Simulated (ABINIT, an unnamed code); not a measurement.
# CaO2 (I4/mmm): G0W0 with ABINIT, start to end, part 2 of 3

Aim: the G0W0 gap of CaO2 (I4/mmm) on PBEsol, step by step.

ABINIT 10.8.3; PBEsol and many-body steps on it, plane waves. Known limits of the many-body steps: not at the basis limit; coarse k mesh.

So far. Step 2 (Ground state): The gap is indirect, with the least direct gap 0.16 eV higher.

## (3) Bands along the symmetry lines

Level of this step: DFT, PBEsol, plane waves, norm-conserving pseudopotentials (ABINIT).

Levels along a band path, at the cheap level, show where the edges lie and whether the meshes to come will hold them.

The input, run.abi:

```
acell 3*1.0 Angstrom
rprim 
  -1.640122151100 1.640122151100 3.357568460000
  1.640122151100 -1.640122151100 3.357568460000
  1.640122151100 1.640122151100 -3.357568460000
ntypat 2
znucl 20 8
natom 3
typat 1 2 2
xred 
  0.500000000000 0.500000000000 0.000000000000
  0.887950980000 0.887950980000 0.000000000000
  0.112049020000 0.112049020000 0.000000000000
pp_dirpath "pseudos"
pseudos "Ca.upf, O.upf"
ecut 36
iscf -2
irdden 1
kptopt 0
nkpt 76
kpt 
  0.00000000 0.00000000 0.00000000
  0.00000000 0.00000000 0.06250000
  0.00000000 0.00000000 0.12500000
  0.00000000 0.00000000 0.18750000
  0.00000000 0.00000000 0.25000000
  0.00000000 0.00000000 0.31250000
  0.00000000 0.00000000 0.37500000
  0.00000000 0.00000000 0.43750000
  0.00000000 0.00000000 0.50000000
  0.03125000 0.03125000 0.46875000
  0.06250000 0.06250000 0.43750000
  0.09375000 0.09375000 0.40625000
  0.12500000 0.12500000 0.37500000
  0.15625000 0.15625000 0.34375000
  0.18750000 0.18750000 0.31250000
  0.21875000 0.21875000 0.28125000
  0.25000000 0.25000000 0.25000000
  0.21875000 0.28125000 0.21875000
  0.18750000 0.31250000 0.18750000
  0.15625000 0.34375000 0.15625000
  0.12500000 0.37500000 0.12500000
  0.09375000 0.40625000 0.09375000
  0.06250000 0.43750000 0.06250000
  0.03125000 0.46875000 0.03125000
  0.00000000 0.50000000 0.00000000
  0.00000000 0.43750000 0.00000000
  0.00000000 0.37500000 0.00000000
  0.00000000 0.31250000 0.00000000
  0.00000000 0.25000000 0.00000000
  0.00000000 0.18750000 0.00000000
  0.00000000 0.12500000 0.00000000
  0.00000000 0.06250000 0.00000000
  0.00000000 0.00000000 0.00000000
  0.06250000 0.06250000 -0.06250000
  0.12500000 0.12500000 -0.12500000
  0.18750000 0.18750000 -0.18750000
  0.25000000 0.25000000 -0.25000000
  0.31250000 0.31250000 -0.31250000
  0.37500000 0.37500000 -0.37500000
  0.43750000 0.43750000 -0.43750000
  0.50000000 0.50000000 -0.50000000
  0.47620680 0.52379320 -0.47620680
  0.45241360 0.54758639 -0.45241360
  0.42862041 0.57137959 -0.42862041
  0.40482721 0.59517279 -0.40482721
  0.38103401 0.61896599 -0.38103401
  0.35724081 0.64275919 -0.35724081
  0.33344762 0.66655238 -0.33344762
  0.30965442 0.69034558 -0.30965442
  -0.30965442 0.30965442 0.30965442
  -0.27094762 0.27094762 0.27094762
  -0.23224081 0.23224081 0.23224081
  -0.19353401 0.19353401 0.19353401
  -0.15482721 0.15482721 0.15482721
  -0.11612041 0.11612041 0.11612041
  -0.07741360 0.07741360 0.07741360
  -0.03870680 0.03870680 0.03870680
  0.00000000 0.00000000 0.00000000
  0.00000000 0.00000000 0.50000000
  -0.01491360 0.01491360 0.50000000
  -0.02982721 0.02982721 0.50000000
  -0.04474082 0.04474082 0.50000000
  -0.05965442 0.05965442 0.50000000
  -0.07456802 0.07456802 0.50000000
  -0.08948163 0.08948163 0.50000000
  -0.10439524 0.10439524 0.50000000
  -0.11930884 0.11930884 0.50000000
  0.50000000 0.50000000 -0.11930884
  0.50000000 0.50000000 -0.16689524
  0.50000000 0.50000000 -0.21448163
  0.50000000 0.50000000 -0.26206803
  0.50000000 0.50000000 -0.30965442
  0.50000000 0.50000000 -0.35724082
  0.50000000 0.50000000 -0.40482721
  0.50000000 0.50000000 -0.45241361
  0.50000000 0.50000000 -0.50000000
istwfk *1
nband 18
nbdbuf 2
tolwfr 1e-08
nstep 40
prtwf 0
prtvol 0
indata_prefix "in"
outdata_prefix "out"
tmpdata_prefix "tmp"
```

Command:

```console
$ OMP_NUM_THREADS=1 mpirun -n 4 abinit run.abi > log
```

Numbers of over 12 decimals in the logs are rounded to 6 here.

Log:

```text
.Version 10.8.3 of ABINIT. v10.8.2 released Aug 2026.

 Symmetries : space group I4/m m m (#139); Bravais tI (body-center tetrag.)
[... echo of the input left out ...]
== DATASET  1 ==================================================================
-   mpi_nproc: 4, omp_nthreads: 1 (-1 if OMP is not activated)

--- !DatasetInfo
iteration_state: {dtset: 1, }
dimensions: {natom: 3, nkpt: 76, mband: 18, nsppol: 1, nspinor: 1, nspden: 1, mpw: 2540, }
cutoff_energies: {ecut:  36.0, pawecutdg:  -1.0, }
electrons: {nelect:   2.20000000E+01, charge:   0.00000000E+00, occopt:   1.00000000E+00, tsmear:   1.00000000E-02, }

 Real(R)+Recip(G) space primitive vectors, cartesian coordinates (Bohr,Bohr^-1):
 R(1)= -3.0993817  3.0993817  6.3448848  G(1)=  0.0000000  0.1613225  0.0788036
 R(2)=  3.0993817 -3.0993817  6.3448848  G(2)=  0.1613225  0.0000000  0.0788036
 R(3)=  3.0993817  3.0993817 -6.3448848  G(3)=  0.1613225  0.1613225  0.0000000
 Unit cell volume ucvol=  2.4380009E+02 bohr^3
 Angles (23,13,12)=  1.32604999E+02  1.32604999E+02  6.92751587E+01 degrees

 getcut: wavevector=  0.0000  0.0000  0.0000  ngfft=  45  45  45
         ecut(hartree)=     36.000   => boxcut(ratio)=   2.11257

--- Pseudopotential description ------------------------------------------------
- Ca Generated using ONCVPSP code by D. R. Hamann
- 20.00000  10.00000  180301                  znucl, zion, pspdat
12 -116133 2 -1 1746                          pspcod,pspxc,lmax,lloc,mmax
     nproj     2     2     2
  pspatm : epsatm=   12.46101000
         --- l  ekb(1:nproj) -->
             0   10.054847    0.973777
             1    2.998958    0.458102
             2   -3.447298   -1.091650
 pspatm: atomic psp has been read  and splines computed

- O Generated using ONCVPSP code by D. R. Hamann
-  8.00000   6.00000  180301                  znucl, zion, pspdat
12 -116133 2 -1 936                           pspcod,pspxc,lmax,lloc,mmax
     nproj     2     2     1
  pspatm : epsatm=    6.22910120
         --- l  ekb(1:nproj) -->
[...]
2   -1.335834
 pspatm: atomic psp has been read  and splines computed

--------------------------------------------------------------------------------

================================================================================
 prteigrs : about to open file out_EIG
 Non-SCF case, kpt    1 (  0.00000  0.00000  0.00000), residuals and eigenvalues=
  3.08E-09  2.65E-09  7.78E-09  2.58E-09  9.43E-09  7.01E-09  1.56E-09  3.07E-09
  4.79E-09  3.06E-09  4.80E-09  3.70E-09  2.22E-09  5.65E-09  8.41E-09  4.89E-09
  3.29E-08  1.32E-07
 -1.2373E+00 -5.8574E-01 -5.3953E-01 -5.3718E-01 -5.3718E-01 -3.3263E-01
 -5.9776E-02  6.4125E-02  6.4125E-02  1.4768E-01  1.4768E-01  3.2297E-01
  3.5176E-01  3.9461E-01  4.4209E-01  4.4607E-01  4.8330E-01  4.8330E-01
 Non-SCF case, kpt    2 (  0.00000  0.00000  0.06250), residuals and eigenvalues=
[...]
8.73E-09  6.86E-09
[...]
Non-SCF case, kpt    3 (  0.00000  0.00000  0.12500), residuals and eigenvalues=
[...]
Non-SCF case, kpt   75 (  0.50000  0.50000 -0.45241), residuals and eigenvalues=
[...]
Non-SCF case, kpt   76 (  0.50000  0.50000 -0.50000), residuals and eigenvalues=
[...]
8.5837E-03  4.7400E-02  4.7400E-02  1.8955E-01  1.8955E-01  2.9744E-01
  3.0041E-01  4.1663E-01  4.5222E-01  4.7752E-01  4.7752E-01  4.9084E-01

--- !ResultsGS
iteration_state: {dtset: 1, }
comment   : Summary of ground state results
lattice_vectors:
- [ -3.0993817,   3.0993817,   6.3448848, ]
- [  3.0993817,  -3.0993817,   6.3448848, ]
- [  3.0993817,   3.0993817,  -6.3448848, ]
lattice_lengths: [   7.71167,    7.71167,    7.71167, ]
lattice_angles: [132.605, 132.605,  69.275, ] # degrees, (23, 13, 12)
lattice_volume:   2.4380009E+02
convergence: {deltae:  0.000E+00, res2:  0.000E+00, residm:  9.995E-09, diffor:  0.000E+00, }
etotal    :  -7.16637745E+01
entropy   :   0.00000000E+00
fermie    :   1.89947104E-01
cartesian_stress_tensor: null
pressure_GPa: null
xred      :
- [  5.0000E-01,   5.0000E-01,  -2.2179E-17, Ca]
- [  8.8795E-01,   8.8795E-01,  -3.9387E-17,  O]
- [  1.1205E-01,   1.1205E-01,  -4.9702E-18,  O]
cartesian_forces: null
force_length_stats: {min: null, max: null, mean: null, }

 Integrated electronic density in atomic spheres:
 ------------------------------------------------
 Atom  Sphere_radius  Integrated_density
[...]
================================================================================

 ----iterations are completed or convergence reached----

 Mean square residual over all n,k,spin=   49.815E-10; max=  99.954E-10
 reduced coordinates (array xred) for    3 atoms
[...]
0.887950980000      0.887950980000     -0.000000000000
       0.112049020000      0.112049020000     -0.000000000000

 cartesian coordinates (angstrom) at end:
    1     -0.000000    -0.000000     3.357568
    2     -0.000000     0.000000     5.962712
    3     -0.000000    -0.000000     0.752425
 length scales=  1.889726125908  1.889726125908  1.889726125908 bohr
              =  1.000000000000  1.000000000000  1.000000000000 angstroms
 prteigrs : about to open file out_EIG
 Eigenvalues (hartree) for nkpt=  76  k points:
 kpt#   1, nband= 18, wtk=  1.00000, kpt=  0.0000  0.0000  0.0000 (reduced coord)
[...]
kpt#   2, nband= 18, wtk=  1.00000, kpt=  0.0000  0.0000  0.0625 (reduced coord)
[...]
kpt#   3, nband= 18, wtk=  1.00000, kpt=  0.0000  0.0000  0.1250 (reduced coord)
[...]
kpt#  75, nband= 18, wtk=  1.00000, kpt=  0.5000  0.5000 -0.4524 (reduced coord)
[...]
0.47709    0.49283
 kpt#  76, nband= 18, wtk=  1.00000, kpt=  0.5000  0.5000 -0.5000 (reduced coord)
  -1.23660   -0.57810   -0.55383   -0.53825   -0.53825   -0.34851    0.00858    0.04740
   0.04740    0.18955    0.18955    0.29744    0.30041    0.41663    0.45222    0.47752
   0.47752    0.49084

== END DATASET(S) ==============================================================
================================================================================

 -outvars: echo values of variables after computation  --------
            nband          18
             nkpt          76
          spgroup         139
 [... the other variables as echoed above ...]

 Calculation completed.
```

This step gave:

```
gap                        : 2.756 eV
k of the valence top       : 0.4048, 0.5952, -0.4048
k of the conduction bottom : 0.3125, 0.3125, -0.3125
least direct gap           : 2.917 eV
```

The gap is 2.756 eV, −0.013 eV from the run before at this level.

The electronic bands at the labelled points (eV, zero at the top of the highest filled band):

```csv
point,band 8,band 9,band 10,band 11,band 12,band 13,band 14,band 15
Γ,-3.43,-3.43,-1.15,-1.15,3.62,4.40,5.57,6.86
halfway,-4.71,-3.76,-2.00,-0.46,4.23,6.01,6.68,6.83
X,-4.74,-3.87,-2.72,-0.70,3.94,7.12,7.44,7.61
halfway,-4.67,-4.12,-2.32,-0.96,3.54,7.12,7.59,7.61
P,-4.45,-4.45,-1.60,-1.60,3.20,7.12,7.56,7.56
halfway,-4.91,-4.40,-1.29,-1.02,3.11,6.68,7.23,7.28
N,-5.40,-4.44,-0.93,-0.24,3.00,5.69,6.45,6.93
halfway,-4.43,-3.97,-1.12,-0.71,3.68,4.85,6.66,7.10
Γ,-3.43,-3.43,-1.15,-1.15,3.62,4.40,5.57,6.86
halfway,-3.70,-3.70,-0.55,-0.55,2.92,3.29,5.90,7.05
M,-3.88,-3.88,-0.01,-0.01,2.92,3.00,6.16,7.13
halfway,-4.34,-4.09,-0.32,0.00,3.19,3.90,6.58,6.84
S,-4.82,-4.41,-0.89,-0.08,3.71,5.80,5.94,6.81
jump to S0,-4.82,-4.41,-0.89,-0.08,3.71,5.80,5.94,6.81
halfway,-4.60,-4.09,-1.32,-0.71,4.22,5.43,6.63,6.86
Γ,-3.43,-3.43,-1.15,-1.15,3.62,4.40,5.57,6.86
jump to X,-4.74,-3.87,-2.72,-0.70,3.94,7.12,7.44,7.61
halfway,-4.72,-3.98,-2.59,-0.68,3.91,7.20,7.42,7.49
R,-4.68,-4.24,-2.24,-0.61,3.84,7.17,7.27,7.45
jump to G,-4.68,-4.24,-2.24,-0.61,3.84,7.17,7.27,7.45
halfway,-4.50,-4.28,-0.58,-0.23,3.39,4.70,6.46,6.77
M,-3.88,-3.88,-0.01,-0.01,2.92,3.00,6.16,7.13
```

The electronic bands as a text plot (rows in eV, shown from -8.0 to 6.9 only; labels by their first letter):

```
    6.6 |++++++          ++++   + ++        ++++   +++++  ++++++
    6.0 | ++ +            ++++++ ++  +++++++  +++++  ++    +    +
    5.4 |+  +                  +   ++         +    +   +    +
    4.8 |                       +                   +        +
    4.1 |++++++++++              ++++       ++  ++++++++++    +
    3.5 |++        ++         +++ +++++    + +++      ++  ++++++
    2.9 |            +++++++++         ++++++                  ++
    2.3 |
    1.6 |
    1.0 |
    0.4 |
   -0.2 |    **           *****        ************       *******
   -0.8 |****  ******    **************       ***  *******  **
   -1.5 | ***        *****       *               ******    *
   -2.1 |    **     *                                    **
   -2.7 |      *****                                    *
   -3.3 |***                     ******               **
   -4.0 |  **********          ***     *******     ***  **    ***
   -4.6 |   *********************           ********    *******
   -5.2 |           **** ******        *******  **        *******
   -5.8 |      *****    ********      *       ***       **
   -6.4 |  ****                 **  **           *****
   -7.1 |**                       **                  **
   -7.7 |
         Γ        X  P      N      Γ      M   S|S     Γ|R|G     M
```

## (4) Empty states on the mesh, 4×4×4 mesh, 77 bands

The sums over transitions need many empty states on a uniform mesh; this step solves for them.

The input, run.abi:

```
acell 3*1.0 Angstrom
rprim 
  -1.640122151100 1.640122151100 3.357568460000
  1.640122151100 -1.640122151100 3.357568460000
  1.640122151100 1.640122151100 -3.357568460000
ntypat 2
znucl 20 8
natom 3
typat 1 2 2
xred 
  0.500000000000 0.500000000000 0.000000000000
  0.887950980000 0.887950980000 0.000000000000
  0.112049020000 0.112049020000 0.000000000000
pp_dirpath "pseudos"
pseudos "Ca.upf, O.upf"
ecut 36
ngkpt 4 4 4
nshiftk 1
shiftk 0 0 0
kptopt 1
chksymbreak 0
irdden 1
istwfk *1
nband 77
prtvol 0
optdriver 6
gwr_task "HDIAGO"
paral_kgb 0
occopt 1
indata_prefix "in"
outdata_prefix "out"
tmpdata_prefix "tmp"
```

Log:

```text
[banner, memory and clock lines left out]
.Version 10.8.3 of ABINIT. v10.8.2 released Aug 2026.

 Symmetries : space group I4/m m m (#139); Bravais tI (body-center tetrag.)
[... echo of the input left out ...]
== DATASET  1 ==================================================================
-   mpi_nproc: 4, omp_nthreads: 1 (-1 if OMP is not activated)

--- !DatasetInfo
iteration_state: {dtset: 1, }
dimensions: {natom: 3, nkpt: 13, mband: 77, nsppol: 1, nspinor: 1, nspden: 1, mpw: 2540, }
cutoff_energies: {ecut:  36.0, pawecutdg:  -1.0, }
electrons: {nelect:   2.20000000E+01, charge:   0.00000000E+00, occopt:   1.00000000E+00, tsmear:   1.00000000E-02, }

.Using double precision arithmetic; gwpc =  8

- Reading GS density from: in_DEN

--- Pseudopotential description ------------------------------------------------
- Ca Generated using ONCVPSP code by D. R. Hamann
- 20.00000  10.00000  180301                  znucl, zion, pspdat
12 -116133 2 -1 1746                          pspcod,pspxc,lmax,lloc,mmax
     nproj     2     2     2
  pspatm : epsatm=   12.46101000
         --- l  ekb(1:nproj) -->
             0   10.054847    0.973777
             1    2.998958    0.458102
             2   -3.447298   -1.091650
 pspatm: atomic psp has been read  and splines computed

- O Generated using ONCVPSP code by D. R. Hamann
-  8.00000   6.00000  180301                  znucl, zion, pspdat
12 -116133 2 -1 936                           pspcod,pspxc,lmax,lloc,mmax
     nproj     2     2     1
  pspatm : epsatm=    6.22910120
         --- l  ekb(1:nproj) -->
             0    6.050032    0.820363
             1   -4.739617   -1.153841
             2   -1.335834
 pspatm: atomic psp has been read  and splines computed

   5.48222673E+02                                ecore*ucvol(ha*bohr**3)

 Total charge density [el/Bohr^3]
)     Maximum=    1.0234E+00  at reduced coord.    0.8222    0.9333    0.9778
)     Minimum=    5.2183E-03  at reduced coord.    0.7333    0.2444    0.4889
   Integrated=    2.2000E+01

 === KS gaps after direct diagonalization ===
 Indirect band gap semiconductor
 Fundamental gap:     2.935 (eV)
   VBM:     5.158 (eV) at k: [ 5.0000E-01,  5.0000E-01,  5.0000E-01]
   CBM:     8.093 (eV) at k: [-2.5000E-01, -2.5000E-01,  2.5000E-01]
 Direct gap:         2.936 (eV) at k: [ 5.0000E-01,  5.0000E-01,  5.0000E-01]

== END DATASET(S) ==============================================================

 -outvars: echo values of variables after computation  --------
           etotal      0.0000000000E+00
            nband          77
             nkpt          13
          spgroup         139
 [... the other variables as echoed above ...]

 Calculation completed.
```

Numbers from this step:

| Quantity | Value |
| --- | --- |
| gap | 2.935 eV |
| k of the valence top | 0.5, 0.5, 0.5 |
| k of the conduction bottom | -0.25, -0.25, 0.25 |
| least direct gap | 2.936 eV |
| k points computed | 13 |
| lowest point of the top converged band, above the valence top | 66.9333 eV |

On this mesh the gap is 2.935 eV. The earlier step found 2.769 eV, so this mesh misses an edge.

## (5) Screening, 4×4×4 mesh, 69 bands, screening to 176.9 eV

The RPA dielectric matrix is built and inverted for each q.

This step: RPA screening on PBEsol, plane waves, norm-conserving pseudopotentials.

run.abi: that of step 4 with these lines changed.

```diff
@@ -21,10 +21,11 @@
 chksymbreak 0
-irdden 1
 istwfk *1
-nband 77
-prtvol 0
-optdriver 6
-gwr_task "HDIAGO"
-paral_kgb 0
 occopt 1
+irdwfk 1
+optdriver 3
+nband 69
+ecuteps 6.5
+inclvkb 2
+awtr 1
+symchi 1
 indata_prefix "in"
```

Log:

```text
.Version 10.8.3 of ABINIT. v10.8.2 released Aug 2026.

 Symmetries : space group I4/m m m (#139); Bravais tI (body-center tetrag.)
[... echo of the input left out ...]
== DATASET  1 ==================================================================
-   mpi_nproc: 4, omp_nthreads: 1 (-1 if OMP is not activated)

--- !DatasetInfo
iteration_state: {dtset: 1, }
dimensions: {natom: 3, nkpt: 13, mband: 69, nsppol: 1, nspinor: 1, nspden: 1, mpw: 2540, }
cutoff_energies: {ecut:  36.0, pawecutdg:  -1.0, }
electrons: {nelect:   2.20000000E+01, charge:   0.00000000E+00, occopt:   1.00000000E+00, tsmear:   1.00000000E-02, }

 SCREENING: Calculation of the susceptibility and dielectric matrices

 Based on a program developped by R.W. Godby, V. Olevano, G. Onida, and L. Reining.
 Incorporated in ABINIT by V. Olevano, G.-M. Rignanese, and M. Torrent.
.Using double precision arithmetic ; gwpc =  8

[... cell and pseudopotentials left out ...]
--------------------------------------------------------------------------------

 ==== K-mesh for the wavefunctions ====
 Number of points in the irreducible wedge :    13
[... list of points left out ...]
 Together with 16 symmetry operations and time-reversal symmetry
 yields    64 points in the full Brillouin Zone.

 ==== Q-mesh for the screening function ====
 Number of points in the irreducible wedge :    13
[... list of points left out ...]
 Together with 16 symmetry operations and time-reversal symmetry
 yields    64 points in the full Brillouin Zone.

 setmesh: FFT mesh size selected  =    45x   45x   45
          total number of points  =        91125

 vcoul_init : cutoff-mode = AUXILIARY_FUNCTION
 q-points for optical limit:   1
     1)      0.000010    0.000020    0.000030

- screening: taking advantage of time-reversal symmetry
- Maximum band index for partially occupied states nbvw = 11
- Remaining bands to be divided among processors   nbcw = 58
- Number of bands treated by each node ~14

 Number of electrons calculated from density =   22.0000; Expected =   22.0000
 average of density, n =  0.090238
 r_s =    1.3831
 omega_plasma =   28.9768 [eV]

 calculating chi0 at frequencies [eV] :
  1    0.000000E+00    0.000000E+00
  2    0.000000E+00    2.897677E+01

--------------------------------------------------------------------------------
  q-point number  1        q = ( 0.000000, 0.000000, 0.000000) [r.l.u.]
--------------------------------------------------------------------------------
[... chi0 elements left out ...]
 For q-point:  0.000010 0.000020 0.000030
  dielectric constant =   3.3351
  dielectric constant without local fields =   3.6364

  Average fulfillment of the sum rule on Im[epsilon] for q-point    1 :     56.82  [%]
[... wings left out ...]
  q-point number  2        q = ( 0.250000, 0.000000, 0.000000) [r.l.u.]
--------------------------------------------------------------------------------
[... chi0 elements left out ...]
  Average fulfillment of the sum rule on Im[epsilon] for q-point    2 :     70.32  [%]

 [... 11 further q-points ...]
```

This step gave:

```
ε∞ with local fields, on this mesh, along the program's q direction : 3.335
the same without local fields                                       : 3.636
plasma frequency                                                    : 28.98 eV
plane waves in the screening matrix                                 : 195
```

Local fields lower ε∞ by 8 %. On a Γ-centred mesh this coarse the value itself is usually too large, while a short band sum pulls it down.

(Continued in part 3 of 3.)

[Paths, hosts, dates, memory and timing lines, banners, echoed tables and standing remarks are left out of the program output.]

[Logs are printed without paths, hosts, clocks, repeated set-up lines and the standing remarks that a program may print on its own settings, such as how far it seeks lower states.]

[Runs of the session that timed out or met a known fault of the program may be left out.]

[Hosts, paths, dates, database ids (printed as entryN), source tags and the programs' standing remarks are cut or masked in the printed files.]

[G0W0 gaps are taken among the corrected bands and points alone; a level outside them can change the order at an edge.]

[Where the unnamed code stands beside ABINIT at settings called matched, ABINIT's density can come from a denser mesh and the files from another edition; pairs whose starting gaps differed by over 0.03 eV were left out, so agreement reads better than it is.]
